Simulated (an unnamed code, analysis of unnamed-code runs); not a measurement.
# Preparing SrClF (P4/nmm) as a host crystal, part 3 of 3

Aim: the runs on the perfect crystal SrClF (P4/nmm) that a defect calculation needs first.

unnamed code; plane-wave PAW DFT, LDA; single point of the host's primitive cell on a dense mesh (the session's first sound run).

So far: Set-up; Primitive cell on a dense mesh; Self-consistent run; Defect free supercell relaxed from its symmetric sites.

## Step 5: Defect free supercell relaxed from displaced atoms

This step: plane-wave PAW DFT, LDA; relaxation of the defect-free supercell from random displacements, a test of the host's stability (unnamed code).

Contents of pristine.rattled/input.yaml:

```yaml
crystal:
  lattice:
    - [12.0543866765, 0.0, 0.0]
    - [0.0, 12.0543866765, 0.0]
    - [0.0, 0.0, 13.5964275676]
  atoms:
    - { symbol: Sr, position: [0.0, 0.1666666667, 0.3990293767] }
    - { symbol: Sr, position: [0.1666666667, 0.0, 0.1009706233] }
    - { symbol: Cl, position: [0.1666666667, 0.0, 0.321947629] }
    - { symbol: Cl, position: [0.0, 0.1666666667, 0.178052371] }
    - { symbol: F, position: [0.1666666667, 0.1666666667, 0.0] }
    - { symbol: F, position: [0.0, 0.0, 0.0] }
    - { symbol: Sr, position: [0.0, 0.1666666667, 0.8990293767] }
    - { symbol: Sr, position: [0.1666666667, 0.0, 0.6009706233] }
    - { symbol: Cl, position: [0.1666666667, 0.0, 0.821947629] }
    - { symbol: Cl, position: [0.0, 0.1666666667, 0.678052371] }
    - { symbol: F, position: [0.1666666667, 0.1666666667, 0.5] }
    - { symbol: F, position: [0.0, 0.0, 0.5] }
    - { symbol: Sr, position: [0.0, 0.5, 0.3990293767] }
    - { symbol: Sr, position: [0.1666666667, 0.3333333333, 0.1009706233] }
    - { symbol: Cl, position: [0.1666666667, 0.3333333333, 0.321947629] }
    - { symbol: Cl, position: [0.0, 0.5, 0.178052371] }
    - { symbol: F, position: [0.1666666667, 0.5, 0.0] }
    - { symbol: F, position: [0.0, 0.3333333333, 0.0] }
    - { symbol: Sr, position: [0.0, 0.5, 0.8990293767] }
    - { symbol: Sr, position: [0.1666666667, 0.3333333333, 0.6009706233] }
    - { symbol: Cl, position: [0.1666666667, 0.3333333333, 0.821947629] }
    - { symbol: Cl, position: [0.0, 0.5, 0.678052371] }
    - { symbol: F, position: [0.1666666667, 0.5, 0.5] }
    - { symbol: F, position: [0.0, 0.3333333333, 0.5] }
    - { symbol: Sr, position: [0.0, 0.8333333333, 0.3990293767] }
    - { symbol: Sr, position: [0.1666666667, 0.6666666667, 0.1009706233] }
    - { symbol: Cl, position: [0.1666666667, 0.6666666667, 0.321947629] }
    - { symbol: Cl, position: [0.0, 0.8333333333, 0.178052371] }
    - { symbol: F, position: [0.1666666667, 0.8333333333, 0.0] }
    - { symbol: F, position: [0.0, 0.6666666667, 0.0] }
[... 72 atom lines left out ...]
    - { symbol: Sr, position: [0.6666666667, 0.8333333333, 0.8990293767] }
    - { symbol: Sr, position: [0.8333333333, 0.6666666667, 0.6009706233] }
    - { symbol: Cl, position: [0.8333333333, 0.6666666667, 0.821947629] }
    - { symbol: Cl, position: [0.6666666667, 0.8333333333, 0.678052371] }
    - { symbol: F, position: [0.8333333333, 0.8333333333, 0.5] }
    - { symbol: F, position: [0.6666666667, 0.6666666667, 0.5] }
basis:
  ecutwfc: 420
  xc_grid: 2
hamiltonian:
  xc: lda
kpoints:
  mp_grid: { grid: [1, 1, 1] }
scf:
  occupations: { method: fermi_dirac, width: 0.01 }
  max_iter: 80
output:
  forces: true
relax:
  f_tol: 0.01
  max_steps: 120
  random_displacement: { amplitude: 0.08, seed: 57 }
checkpoint:
  write: "../pristine.rattled.run"
  compress: false
  write_wavefunctions: false
  write_every: 100000
```

The run is started by

```sh
dft run input.yaml --threads 4 --pin off --max-ram 15073MiB --backend cpu --events-out ev --progress --plain --runs-dir out
```

Numbers of over 12 decimals in the logs are rounded to 6 here.

The program printed:

```text
[...]
Crystal: 108 atoms, lattice volume = 1975.673 Å³
Basis set: ecut = 420 eV, 38661 PW (Γ), exchange–correlation on 162×162×192 points (8 copies of the dense FFT grid, shifted against one another)
Bands: 540, of which v1, the nominal top of the filled ones, is band 432 counted from 1 (431 counted from 0)
Symmetry: 1 space group operations
k-points: 1
[...]
SCF iter   1: F=—  HF=-190417.500784 eV  |F-HF|=—  |Δ(HF+E_count)|=         —  Δρ=1.34e-2  dr2=2.68e0  ethr=1.77e-3  ⟨swp⟩=8.0  Hψ=2780  notcnv=0  defer=95
[...]
SCF iter   7: F=-190416.777858 eV  HF=-190416.777859 eV  |F-HF|=4.74e-7  |Δ(HF+E_count)|=   8.32e-6  Δρ=1.02e-5  dr2=1.31e-6  ethr=2.89e-10  ⟨swp⟩=5.0  Hψ=1846  notcnv=0
SCF 1 converged in 7 iterations: F = -190416.777858 eV  dr2 = 1.31e-6
[...]
relax step   1: F+E_penalty+E_count = -190416.77785826 eV  Δ(F+E_penalty+E_count) = +0.000e0 eV  max|allowed force component| = 9.382e-1 eV/Å  Δτ_max = 0.0000 Å  (7 SCF iters, dr2 threshold 2.50e-6 eV, accepted)
[... the SCF cycles and remarks between the steps are left out from here to the last step ...]
relax step   2: F+E_penalty+E_count = -190417.58024016 eV  Δ(F+E_penalty+E_count) = -8.024e-1 eV  max|allowed force component| = 1.002e0 eV/Å  Δτ_max = 0.1897 Å  (7 SCF iters, dr2 threshold 5.50e-5 eV, accepted)
relax step   3: F+E_penalty+E_count = -190418.63459573 eV  Δ(F+E_penalty+E_count) = -1.054e0 eV  max|allowed force component| = 1.933e-2 eV/Å  Δτ_max = 0.1176 Å  (6 SCF iters, dr2 threshold 6.28e-5 eV, accepted)
relax step   4: F+E_penalty+E_count = -190418.63460132 eV  Δ(F+E_penalty+E_count) = -5.598e-6 eV  max|allowed force component| = 1.925e-2 eV/Å  Δτ_max = 0.0000 Å  (4 SCF iters, accepted)
SCF iter   1: F=—  HF=-190418.632375 eV  |F-HF|=—  |Δ(HF+E_count)|=         —  Δρ=3.27e-4  dr2=1.83e-3  ethr=3.46e-6  ⟨swp⟩=4.0  Hψ=854  notcnv=0  defer=104
[...]
SCF iter   6: F=-190418.635560 eV  HF=-190418.635560 eV  |F-HF|=6.98e-10  |Δ(HF+E_count)|=   2.18e-8  Δρ=9.45e-7  dr2=1.25e-8  ethr=1.16e-11  ⟨swp⟩=4.0  Hψ=1548  notcnv=0
SCF 5 converged in 6 iterations: F = -190418.635560 eV  dr2 = 1.25e-8
relax step   5: F+E_penalty+E_count = -190418.63556007 eV  Δ(F+E_penalty+E_count) = -9.587e-4 eV  max|allowed force component| = 8.882e-4 eV/Å  Δτ_max = 0.0072 Å  (6 SCF iters, accepted)
SCF converged after 6 iterations
Free energy (F): -190418.635560 eV
[...]
Internal energy: -190418.635560 eV  (E = F + TS)
E sigma→0 (E₀):  -190418.635560 eV
Fermi energy:    7.908742 eV
[...]
--- Forces (eV/Å), atoms counted from 1 ---
  atom   1  Sr     0.00027918    -0.00030603    -0.00062196
  atom   2  Sr     0.00009043     0.00008691     0.00058063
  atom   3  Cl     0.00025537     0.00010721    -0.00023544
  atom   4  Cl    -0.00018433    -0.00008097    -0.00000805
  atom   5  F     -0.00002232    -0.00000445    -0.00015761
  atom   6  F      0.00023856    -0.00011733    -0.00006010
  atom   7  Sr     0.00016849     0.00033708    -0.00006141
  atom   8  Sr    -0.00006405     0.00000337     0.00054657
  atom   9  Cl     0.00009891    -0.00030218    -0.00013017
  atom  10  Cl    -0.00012927    -0.00005828     0.00069947
  atom  11  F     -0.00002805    -0.00006956     0.00013604
  atom  12  F     -0.00025609    -0.00034147     0.00068395
  atom  13  Sr     0.00019081     0.00001999    -0.00012388
  atom  14  Sr     0.00042390     0.00042983     0.00043288
  atom  15  Cl    -0.00018740    -0.00019889    -0.00031460
  atom  16  Cl     0.00012641     0.00009294     0.00029788
  atom  17  F     -0.00000897     0.00005599     0.00054668
  atom  18  F      0.00006015     0.00011099     0.00018453
  atom  19  Sr    -0.00019994     0.00002451    -0.00076007
  atom  20  Sr     0.00020025    -0.00054831     0.00045838
  atom  21  Cl    -0.00016897     0.00014037    -0.00026613
  atom  22  Cl     0.00004806     0.00033366     0.00007416
  atom  23  F     -0.00013131     0.00012724    -0.00013043
  atom  24  F     -0.00003435     0.00005585     0.00004564
  atom  25  Sr    -0.00010393    -0.00006028    -0.00014709
  atom  26  Sr    -0.00002471     0.00016305     0.00016948
  atom  27  Cl     0.00038215     0.00020220    -0.00057202
  atom  28  Cl     0.00036458    -0.00029294     0.00014000
  atom  29  F      0.00005536    -0.00015823     0.00008504
  atom  30  F      0.00017583    -0.00013428     0.00045747
  atom  31  Sr    -0.00011202     0.00024349    -0.00088862
  atom  32  Sr    -0.00043679     0.00006109     0.00028592
  atom  33  Cl     0.00006168     0.00017713    -0.00019968
  atom  34  Cl     0.00005381    -0.00036078     0.00047950
  atom  35  F      0.00018361     0.00006783    -0.00000617
  atom  36  F      0.00000684     0.00014939    -0.00008125
  atom  37  Sr     0.00046821     0.00024387    -0.00029362
  atom  38  Sr     0.00035114     0.00001928     0.00068668
  atom  39  Cl     0.00009288     0.00013696     0.00007778
  atom  40  Cl     0.00023569    -0.00000221     0.00011509
[...]
atom  97  Sr    -0.00006838     0.00003803    -0.00036888
  atom  98  Sr    -0.00004366     0.00018877    -0.00004243
  atom  99  Cl     0.00005166     0.00028837    -0.00059741
  atom 100  Cl     0.00005045     0.00044006     0.00051833
  atom 101  F     -0.00036238     0.00017918    -0.00021044
  atom 102  F     -0.00016264    -0.00017735     0.00033390
  atom 103  Sr    -0.00047170    -0.00020919    -0.00047714
  atom 104  Sr     0.00042004     0.00010607     0.00081078
  atom 105  Cl    -0.00026160    -0.00007709    -0.00038798
  atom 106  Cl    -0.00024512    -0.00031889     0.00015419
  atom 107  F      0.00019629    -0.00005497    -0.00001352
  atom 108  F     -0.00021620    -0.00018415    -0.00010233
  max |Σ_I F_I| component: 4.02e-5 eV/Å
--- Relaxed structure (5 steps of the walk, 5 accepted, 0 SCFs on fresh bases) ---
  F+E_penalty+E_count = -190418.63556007 eV   max|allowed force component| = 8.882e-4 eV/Å
  atoms:
    - { symbol: Sr, position: [-0.000255, 0.166597, 0.399274] }
    - { symbol: Sr, position: [0.166413, -9.380213685831196e-5, 0.101237] }
    - { symbol: Cl, position: [0.166408, -9.063929042772568e-5, 0.322178] }
    - { symbol: Cl, position: [-0.000245, 0.166584, 0.178345] }
    - { symbol: F, position: [0.166415, 0.166569, 0.000257] }
    - { symbol: F, position: [-0.000254, -8.848829699629248e-5, 0.000262] }
    - { symbol: Sr, position: [-0.000249, 0.166566, 0.899265] }
    - { symbol: Sr, position: [0.166418, -7.864147431417764e-5, 0.601226] }
    - { symbol: Cl, position: [0.166416, -7.966568250646605e-5, 0.822172] }
    - { symbol: Cl, position: [-0.000244, 0.166585, 0.678314] }
    - { symbol: F, position: [0.166419, 0.166594, 0.500250] }
    - { symbol: F, position: [-0.000246, -7.301874139099754e-5, 0.500233] }
    - { symbol: Sr, position: [-0.000255, 0.499917, 0.399280] }
    - { symbol: Sr, position: [0.166409, 0.333232, 0.101237] }
    - { symbol: Cl, position: [0.166423, 0.333265, 0.322183] }
    - { symbol: Cl, position: [-0.000252, 0.499904, 0.178333] }
    - { symbol: F, position: [0.166420, 0.499904, 0.000251] }
    - { symbol: F, position: [-0.000248, 0.333232, 0.000251] }
    - { symbol: Sr, position: [-0.000239, 0.499903, 0.899276] }
    - { symbol: Sr, position: [0.166421, 0.333259, 0.601238] }
    - { symbol: Cl, position: [0.166430, 0.333232, 0.822177] }
    - { symbol: Cl, position: [-0.000249, 0.499902, 0.678341] }
    - { symbol: F, position: [0.166423, 0.499920, 0.500268] }
    - { symbol: F, position: [-0.000251, 0.333256, 0.500257] }
    - { symbol: Sr, position: [-0.000249, 0.833247, 0.399273] }
    - { symbol: Sr, position: [0.166418, 0.666572, 0.101243] }
    - { symbol: Cl, position: [0.166404, 0.666572, 0.322192] }
    - { symbol: Cl, position: [-0.000258, 0.833244, 0.178340] }
    - { symbol: F, position: [0.166418, 0.833244, 0.000256] }
    - { symbol: F, position: [-0.000245, 0.666573, 0.000254] }
    - { symbol: Sr, position: [-0.000243, 0.833239, 0.899281] }
    - { symbol: Sr, position: [0.166426, 0.666585, 0.601246] }
    - { symbol: Cl, position: [0.166422, 0.666574, 0.822176] }
    - { symbol: Cl, position: [-0.000246, 0.833265, 0.678324] }
    - { symbol: F, position: [0.166416, 0.833245, 0.500256] }
    - { symbol: F, position: [-0.000249, 0.666577, 0.500267] }
    - { symbol: Sr, position: [0.333074, 0.166585, 0.399269] }
    - { symbol: Sr, position: [0.499744, -9.490320221369765e-5, 0.101232] }
    - { symbol: Cl, position: [0.499746, -9.568842792407565e-5, 0.322167] }
    - { symbol: Cl, position: [0.333072, 0.166574, 0.178339] }
    - { symbol: F, position: [0.499748, 0.166570, 0.000260] }
    - { symbol: F, position: [0.333081, -9.20925217520616e-5, 0.000254] }
    - { symbol: Sr, position: [0.333085, 0.166570, 0.899269] }
    - { symbol: Sr, position: [0.499756, -7.991017502206279e-5, 0.601226] }
    - { symbol: Cl, position: [0.499768, -9.522744957413503e-5, 0.822179] }
    - { symbol: Cl, position: [0.333104, 0.166577, 0.678323] }
    - { symbol: F, position: [0.499748, 0.166589, 0.500234] }
    - { symbol: F, position: [0.333081, -8.537121283449434e-5, 0.500245] }
    - { symbol: Sr, position: [0.333087, 0.499924, 0.399285] }
    - { symbol: Sr, position: [0.499742, 0.333233, 0.101243] }
    - { symbol: Cl, position: [0.499738, 0.333275, 0.322181] }
    - { symbol: Cl, position: [0.333076, 0.499921, 0.178333] }
    - { symbol: F, position: [0.499751, 0.499913, 0.000258] }
    - { symbol: F, position: [0.333079, 0.333231, 0.000262] }
    - { symbol: Sr, position: [0.333091, 0.499907, 0.899288] }
    - { symbol: Sr, position: [0.499754, 0.333251, 0.601241] }
    - { symbol: Cl, position: [0.499760, 0.333233, 0.822195] }
    - { symbol: Cl, position: [0.333105, 0.499909, 0.678351] }
    - { symbol: F, position: [0.499757, 0.499923, 0.500272] }
    - { symbol: F, position: [0.333093, 0.333256, 0.500261] }
    - { symbol: Sr, position: [0.333086, 0.833247, 0.399277] }
    - { symbol: Sr, position: [0.499758, 0.666580, 0.101236] }
    - { symbol: Cl, position: [0.499753, 0.666575, 0.322182] }
    - { symbol: Cl, position: [0.333073, 0.833233, 0.178339] }
    - { symbol: F, position: [0.499757, 0.833246, 0.000257] }
    - { symbol: F, position: [0.333081, 0.666584, 0.000257] }
    - { symbol: Sr, position: [0.333088, 0.833242, 0.899273] }
    - { symbol: Sr, position: [0.499760, 0.666588, 0.601251] }
    - { symbol: Cl, position: [0.499765, 0.666587, 0.822194] }
    - { symbol: Cl, position: [0.333089, 0.833269, 0.678334] }
    - { symbol: F, position: [0.499757, 0.833245, 0.500255] }
    - { symbol: F, position: [0.333095, 0.666590, 0.500270] }
    - { symbol: Sr, position: [0.666415, 0.166586, 0.399271] }
    - { symbol: Sr, position: [0.833084, -8.788215141964381e-5, 0.101245] }
    - { symbol: Cl, position: [0.833076, -8.440966993251037e-5, 0.322169] }
    - { symbol: Cl, position: [0.666401, 0.166582, 0.178337] }
    - { symbol: F, position: [0.833090, 0.166575, 0.000266] }
    - { symbol: F, position: [0.666425, -9.04022842848243e-5, 0.000259] }
    - { symbol: Sr, position: [0.666425, 0.166574, 0.899279] }
    - { symbol: Sr, position: [0.833089, -7.848443305174413e-5, 0.601226] }
    - { symbol: Cl, position: [0.833098, -9.113596827250214e-5, 0.822175] }
    - { symbol: Cl, position: [0.666420, 0.166574, 0.678335] }
    - { symbol: F, position: [0.833079, 0.166590, 0.500248] }
    - { symbol: F, position: [0.666423, -8.2939495866306e-5, 0.500242] }
    - { symbol: Sr, position: [0.666406, 0.499917, 0.399278] }
    - { symbol: Sr, position: [0.833085, 0.333239, 0.101238] }
    - { symbol: Cl, position: [0.833074, 0.333261, 0.322180] }
    - { symbol: Cl, position: [0.666411, 0.499911, 0.178326] }
    - { symbol: F, position: [0.833101, 0.499903, 0.000252] }
    - { symbol: F, position: [0.666416, 0.333240, 0.000268] }
    - { symbol: Sr, position: [0.666430, 0.499904, 0.899289] }
    - { symbol: Sr, position: [0.833079, 0.333253, 0.601240] }
    - { symbol: Cl, position: [0.833092, 0.333228, 0.822187] }
    - { symbol: Cl, position: [0.666425, 0.499910, 0.678363] }
    - { symbol: F, position: [0.833070, 0.499911, 0.500267] }
    - { symbol: F, position: [0.666412, 0.333249, 0.500262] }
    - { symbol: Sr, position: [0.666419, 0.833246, 0.399269] }
    - { symbol: Sr, position: [0.833092, 0.666568, 0.101246] }
    - { symbol: Cl, position: [0.833081, 0.666565, 0.322191] }
    - { symbol: Cl, position: [0.666419, 0.833226, 0.178327] }
    - { symbol: F, position: [0.833100, 0.833240, 0.000268] }
    - { symbol: F, position: [0.666433, 0.666578, 0.000253] }
    - { symbol: Sr, position: [0.666438, 0.833246, 0.899280] }
    - { symbol: Sr, position: [0.833081, 0.666584, 0.601238] }
    - { symbol: Cl, position: [0.833103, 0.666582, 0.822181] }
    - { symbol: Cl, position: [0.666432, 0.833263, 0.678335] }
    - { symbol: F, position: [0.833082, 0.833251, 0.500251] }
    - { symbol: F, position: [0.666420, 0.666586, 0.500264] }
```

Wall time 1.8 min (4 threads of Arm Neoverse V1, shared host); peak memory 2.7 GiB.

The steps of the relaxation:

| step | energy less that of the first step (eV) | largest force component (eV/Å) |
| --- | --- | --- |
| 1 | 0.0000 | 0.9382 |
| 2 | -0.8024 | 1.0024 |
| 3 | -1.8567 | 0.0193 |
| 4 | -1.8567 | 0.0192 |
| 5 | -1.8577 | 0.0009 |

The relaxation ends 17 meV an atom lower than the displaced start, with a largest force component of 8.9e-4 eV/Å.

## Step 6: Results

- supercell relaxed in its symmetry less the displaced and relaxed one: 0.000 eV
- energy an atom at the zone centre alone less that on the dense mesh: 0.001 eV

What this shows: Step 5: The energy fell by 1.858 eV from the randomly displaced start; the atoms end within 0.005 Å of the sites as typed, once the mean shift is taken out. The displaced cell ends within 0.01 eV of the symmetric one relaxed in its symmetry, so no lower structure shows in this supercell. All at zero temperature.

[Logs are printed without paths, hosts, clocks, repeated set-up lines and the standing remarks that a program may print on its own settings, such as how far it seeks lower states.]

[Hosts, paths, dates, database ids (printed as entryN), source tags and the programs' standing remarks are cut or masked in the printed files.]

[Runs of the host that timed out are not shown.]

[For some hosts the program warned that the k-mesh of the response run may be too coarse for force constants and the static dielectric constant; such warnings are not always shown.]
